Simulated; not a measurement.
# K2NiF4: checking a spin model with pencil and paper

Given the computed couplings of K2NiF4, work out by hand what they imply, and check the program's own numbers.

Calculated with an electronic-structure code; LDA with U = 6 eV on Ni d; plane-wave spin-polarised DFT, collinear, default PAW files, exchange couplings from one run's states.

In doubt: couplings from runs with rigid moments are approximate, which bears on exchange couplings and what follows from them.

## (1) The starting structure

Symmetry: I4/mmm, No. 139, tetragonal system. The conventional cell has a = 4.006 Å, b = 4.006 Å, c = 13.076 Å, α = 90.00°, β = 90.00°, γ = 90.00°. Nearest to K lie 9 F at 2.63 to 2.83 Å. Ni has 6 F at 1.97 to 2.00 Å nearest. Nearest to F lie 1 Ni at 1.97 Å and 5 K at 2.63 to 2.83 Å. Nearest to F lie 2 Ni at 2.00 Å and 4 K at 2.79 Å. Farther neighbours and most contacts between anions are not listed.

## (2) The couplings

Contents of input.yaml:

```yaml
crystal:
  lattice:
    - [-2.003, 2.003, 6.538]
    - [2.003, -2.003, 6.538]
    - [4.006, 4.006, -13.076]
  atoms:
    - { symbol: K, position: [0.352, 0.352, 0.0] }
    - { symbol: K, position: [0.352, 0.352, 0.5] }
    - { symbol: K, position: [0.648, 0.648, 0.0] }
    - { symbol: K, position: [0.648, 0.648, 0.5] }
    - { symbol: Ni, position: [0.0, 0.0, 0.0], spin: 1.7 }
    - { symbol: Ni, position: [0.0, 0.0, 0.5], spin: -1.7 }
    - { symbol: F, position: [0.151, 0.151, 0.0] }
    - { symbol: F, position: [0.151, 0.151, 0.5] }
    - { symbol: F, position: [0.849, 0.849, 0.0] }
    - { symbol: F, position: [0.849, 0.849, 0.5] }
    - { symbol: F, position: [0.0, 0.5, 0.25] }
    - { symbol: F, position: [0.0, 0.5, 0.75] }
    - { symbol: F, position: [0.5, 0.0, 0.25] }
    - { symbol: F, position: [0.5, 0.0, 0.75] }
magnetization:
  spin_polarized: true
kpoints:
  mp_grid: { grid: [10, 10, 5] }
  band_path:
    path:
      - [0.0, 0.0, 0.0]
      - [-0.5, -0.5, 1.0]
      - [-0.2969290832, -0.7030709168, 1.0]
      - [0.2969290832, -0.2969290832, 0.0]
      - [0.0, 0.0, 0.0]
      - [0.0, 0.0, -0.5]
      - [0.2969290832, -0.2969290832, -0.5]
    npoints: 11
hamiltonian:
  xc: lda
  hubbard:
    sites: [{ species: Ni, l: d, u_eff: 6.0, starting_ns: occupation_matrices }]
    projectors: ortho-atomic
scf:
  occupations: { method: fermi_dirac, width: 0.1 }
  lower_state_search: "off"
output:
  write_bands: true
  eigenstates:
    nscf_kmesh: { grid: [10, 10, 5] }
    top_band: c128
    exchange_couplings: { magnetic: [{ species: Ni }], moments: rigid }
checkpoint:
  read: ground.run
```

The run is started by

```bash
$ dft run input.yaml --threads 4 --pin off --max-ram 8192MiB --backend cpu --events-out ev --progress --plain --runs-dir out
```

Numbers of over 12 decimals in the logs are rounded to 6 here.

Log:

```text
[...]
k-point 0 ↑: bands = [... 60 lower, 2.4147, 2.6492, 2.6587, 2.8522, 7.9542, 8.1369, 8.3410, 11.2086, ... 12 higher]
  k-point 1 ↑: bands = [... 60 lower, 2.4880, 2.6202, 2.6287, 2.9228, 7.9827, 8.0638, 8.6745, 11.2589, ... 12 higher]
  k-point 2 ↑: bands = [... 60 lower, 2.5528, 2.5931, 2.6566, 3.0073, 7.9499, 8.0087, 9.5477, 10.6426, ... 12 higher]
  k-point 92 ↓: bands = [... 60 lower, 2.5179, 2.6463, 2.6475, 3.0983, 7.9479, 8.0402, 10.1928, 10.7955, ... 12 higher]
Occupation matrices written to <dir>
[key lines of the parts left out:]
SCF converged after 15 iterations
Magnetization: 0.0000 μB (64.0000 up, 64.0000 down)
Free energy (F): -23890.341836 eV
Fermi energy:    5.446698 eV
```

It took 4.7 min on 4 threads of Arm Neoverse V2, shared host; peak memory 4.4 GiB.

This run about the antiferromagnetic state, at rigid moments, gave the couplings below. The convention is E = −Σ J_ij e_i·e_j over ordered pairs of unit vectors, so every pair counts twice and J > 0 favours parallel moments. The Ni atoms that carry the moments see the same couplings, so one of them stands for all; s is +1 for neighbours whose moment is parallel in this state and −1 for opposed ones.

```csv
distance (Å),neighbours z,s,J (meV)
4.01,4,-1,-7.66
5.67,4,+1,-0.054
```

Shells beyond 5.67 Å are left out: from this cut on the running sum stays, over the next shells, within 2.5 % of the sum out to 10.7 Å, so closeness to the program's value is partly built in; the exercise shows the formula.

## (3) The molecular field

Replace the neighbours of one spin by their thermal mean, ⟨e_j⟩ = s_j m ẑ. Since each pair enters the energy twice, the spin feels E = −h e_z with h = 2 J₀ m and J₀ = Σ z s J. A classical unit vector in this field has m = L(h/k_BT), and the Langevin function starts as L(x) ≈ x/3. A solution with m ≠ 0 first appears where 2 J₀/(3 k_BT) = 1.

| distance (Å) | z × s × J | term (meV) | running J₀ (meV) | 2 J₀/3k_B (K) |
| --- | --- | --- | --- | --- |
| 4.01 | 4 × (-1) × (-7.66) | 30.6 | 30.6 | 237 |
| 5.67 | 4 × (+1) × (-0.054) | -0.216 | 30.4 | 235 |

With k_B = 0.08617 meV/K: T = 2 × 30.42 / (3 × 0.08617) = 235 K. The program, summing all shells, gives 238 K.

## (4) A check against total energies

The energy of a collinear order is −Σ z s J a spin, with the signs s of that order. Summed by program over every pair out to 10.7 Å, against the free energies of self-consistent runs at a smearing of 0.1 eV (meV a magnetic atom, above «antiferro q=(0,0,1/2) +−»; q in fractions of the reciprocal vectors of the smallest cell):

| typed order | from the couplings | self-consistent | largest moment (μB) |
| --- | --- | --- | --- |
| antiferro q=(0,1/2,0) +− | 30.2 | 29.5 | 1.71 |
| ferro + | 61.3 | 60.7 | 1.73 |

## (5) Results

```json
{
 "J₀ from the table": "30.4 meV",
 "mean-field temperature by hand": "235 K",
 "mean-field temperature of the program": "238 K"
}
```

In words: The table gives J₀ = 30.4 meV and a mean-field temperature of 235 K, 1.0 % from the program's value. Summed by distance, the neighbours at 4.01 Å support the order most, with 30.6 meV. The couplings miss the energies of the other orders by up to 3 %; leaving out the last 1 Å of pairs moves the sums by under 0.01 meV. Couplings as large as those listed do not join the spins in all three directions, so the real order hangs on weaker ones, and an isotropic model of layers or chains alone would not order above 0 K. Mean field leaves out fluctuations and overshoots; the program gave no Tyablikov temperature for this state.

What this leaves open: In sibling runs with other settings (doping; 4 of 4 at rigid moments) this order has 57.4 K in mean field; it is not, or not firmly, in 3 (-0.2 electrons a cell, -0.5 electrons a cell and +0.5 electrons a cell). This exercise is set only for crystals whose listed pairs give the program's mean-field value within 4 %, so that agreement is no test of the method. Temperatures are for classical spins of fixed length. Couplings at rigid moments can miss size and sign. The cell is a database entry; whether it is the phase that this substance takes at low temperature was not checked, so the results belong to this structure alone. Left out of this account: 2 Monte Carlo runs that failed a check (kept pairs that miss the full mean field or do not join the spins in all directions, a cold end out of equilibrium, or a doubtful anisotropy). The program's own search for lower states was off in the run that this rests on.

[Logs and program files are shortened in this print: banners, set-up blocks, solver, clock and traceback lines can be left out without a mark of their own.]

[Logs are printed without paths, hosts, clocks, repeated set-up lines and the standing remarks that a program may print on its own settings, such as how far it seeks lower states.]

[Hosts, paths, dates, database ids (printed as entryN), source tags and the programs' standing remarks are cut or masked in the printed files.]

[Where a cell is said to come from a database of computed structures, the database is the Materials Project.]
